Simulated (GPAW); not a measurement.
**A GW run on Li3As (P6_3/mmc) in GPAW, with inputs changed**

A base run on Li3As (P6_3/mmc), then changed inputs.

Program: GPAW 26.7.0. Level of theory: LDA and many-body steps on it, plane waves. Results are calculated unless marked as measured.

Report form: the programs' logs are mostly left out.

The database entry behind the starting cell is an old determination (1937), so it need not match the best structure at ambient conditions.

## (1) The structure

Symmetry: P6_3/mmc, No. 194, hexagonal system. Conventional cell: a = 4.387 Å, b = 4.387 Å, c = 7.810 Å, α = 90.00°, β = 90.00°, γ = 120.00°. Li has 3 As at 2.53 Å and 6 Li at 2.80 Å nearest. Li has 4 Li at 2.39 to 2.80 Å and 4 As at 2.71 to 2.80 Å nearest. Nearest to As lie 11 Li at 2.53 to 2.80 Å. Farther neighbours are not listed.

Structure file:

```xyz
8
Lattice="4.3870 0.0000 0.0000 -2.1935 3.7993 0.0000 0.0000 0.0000 7.8100" Properties=species:S:1:pos:R:3 pbc="T T T"
Li    0.0000    0.0000    1.9525
Li    0.0000    0.0000    5.8575
Li    0.0000    2.5328    4.6626
Li    2.1935    1.2664    0.7576
Li    0.0000    2.5328    7.0524
Li    2.1935    1.2664    3.1474
As    0.0000    2.5328    1.9525
As    2.1935    1.2664    5.8575
```

The cell and positions come from the Crystallography Open Database and are kept as given unless a step says otherwise.

## (2) Base

This step: GPAW 26.7.0; G0W0 on LDA, plane waves, PAW.

Now the one-shot GW correction: screening in the RPA, then the self-energy of the levels asked for.

Contents of run.py:

```python
import json
import numpy as np
from gpaw.mpi import world
from gpaw.response.g0w0 import G0W0

gw = G0W0('full.gpw',
    filename='gw',
    kpts=[0, 4],
    bands=(6, 10),
    ecut=39,
    nbands=71,
    integrate_gamma='WS',
    ppa=True)
gw.calculate()
res = {mode: {k: v for k, v in r.items() if k != 'sigma_eskwn'}
       for mode, r in gw.all_results.items()}

if world.rank == 0:
    with open('result.json', 'w') as f:
        json.dump(res, f, default=lambda x: x.tolist())
```

The run is started by

```bash
> mpirun -n 4 gpaw python run.py
```

Wall time 9.3 s (4 MPI ranks of Arm Neoverse V2, shared host); peak memory 1.1 GiB; 37 s of CPU time.

Numbers from this step:

```
G0W0 gap on the points computed              : 1.148 eV
least direct G0W0 gap on the computed points : 2.294 eV
Z at the valence top                         : 0.7753
Z at the conduction bottom                   : 0.7894
starting gap on the mesh                     : 0.8110 eV
k of the valence top                         : 0, 0, 0
k of the conduction bottom                   : 0.3333, 0.3333, 0
```

The gap on the mesh goes from 0.81 eV to 1.15 eV, a correction of +0.34 eV.

## (3) Treatment of q = 0

run.py, as its differences from that of step 2:

```diff
@@ -9,5 +9,5 @@
     bands=(6, 10),
-    ecut=39,
-    nbands=71,
-    integrate_gamma='WS',
+    ecut=52,
+    nbands=110,
+    integrate_gamma='reciprocal',
     ppa=True)
```

The run is started by

```bash
> mpirun -n 4 gpaw python run.py
```

Run time: 13 s. Hardware: 4 MPI ranks; peak memory 1.2 GiB.

Numbers from this step:

```yaml
g0w0_gap_on_the_points_computed: 1.295 eV
least_direct_g0w0_gap_on_the_computed_points: 2.442 eV
z_at_the_valence_top: 0.7738
z_at_the_conduction_bottom: 0.7906
starting_gap_on_the_mesh: 0.8110 eV
k_of_the_valence_top: 0, 0, 0
k_of_the_conduction_bottom: 0.3333, 0.3333, 0
```

Against G0W0 in GPAW (3×3×2 mesh, 71 bands, screening to 39 eV, Godby-Needs plasmon pole), the gap moves by +0.147 eV.

## (4) Response cutoff of 2 eV

run.py, as its differences from that of step 3:

```diff
@@ -9,5 +9,5 @@
     bands=(6, 10),
-    ecut=52,
-    nbands=110,
-    integrate_gamma='reciprocal',
+    ecut=2,
+    nbands=28,
+    integrate_gamma='WS',
     ppa=True)
```

The run is started by

```bash
> mpirun -n 4 gpaw python run.py
```

The job ended after 14 s (4 MPI ranks; peak memory 1.1 GiB).

The run stopped with an error after 14 s.

The program's words: ValueError: zero-size array to reduction operation maximum which has no identity

The fault put into this input: response cutoff of 2 eV.

## (5) Side by side

Times are wall times on 4 MPI ranks of Arm Neoverse V2, shared host, good to a factor of about two.

```tsv
run	mesh	bands	screening cutoff (eV)	DFT gap (eV)	gap on the mesh (eV)	direct (eV)	time
base	3×3×2	71	39	0.811	1.148	2.294	9.3 s
treatment of q = 0	3×3×2	110	52	0.811	1.295	2.442	13 s
```

## (6) What came out

```
base               : 1.148 eV
treatment of q = 0 : 1.295 eV
known limits       : not at the basis limit; no spin-orbit coupling; coarse k mesh
```

**Reading.** Treatment of q = 0: +0.147 eV against base (keys changed: ecut_chi, nbands and integrate_gamma; the shift is their joint effect). Bands and cutoff are finite, so the gap is not at the basis limit. The miss can reach some tenths of an eV and take either sign; the mesh is an error of its own. These stock PAW sets were not made for GW; the filled d or f shell of As lies in the frozen core, which bears on start and correction. In the G0W0 runs levels were corrected at 2 k points alone, so a gap called «on the mesh» is the least over those, and an edge elsewhere would be missed. The 3×3×2 mesh is coarse for this cell, which bears on the long-range parts of exchange and screening. The many-body steps are scalar-relativistic: spin-orbit coupling is not in them.

[Paths, hosts, dates, memory and timing lines, banners, echoed tables and standing remarks are left out of the program output.]

[Logs are printed without paths, hosts, clocks, repeated set-up lines and the standing remarks that a program may print on its own settings, such as how far it seeks lower states.]

[Runs of the session that timed out or met a known fault of the program may be left out.]

[Hosts, paths, dates, database ids (printed as entryN), source tags and the programs' standing remarks are cut or masked in the printed files.]
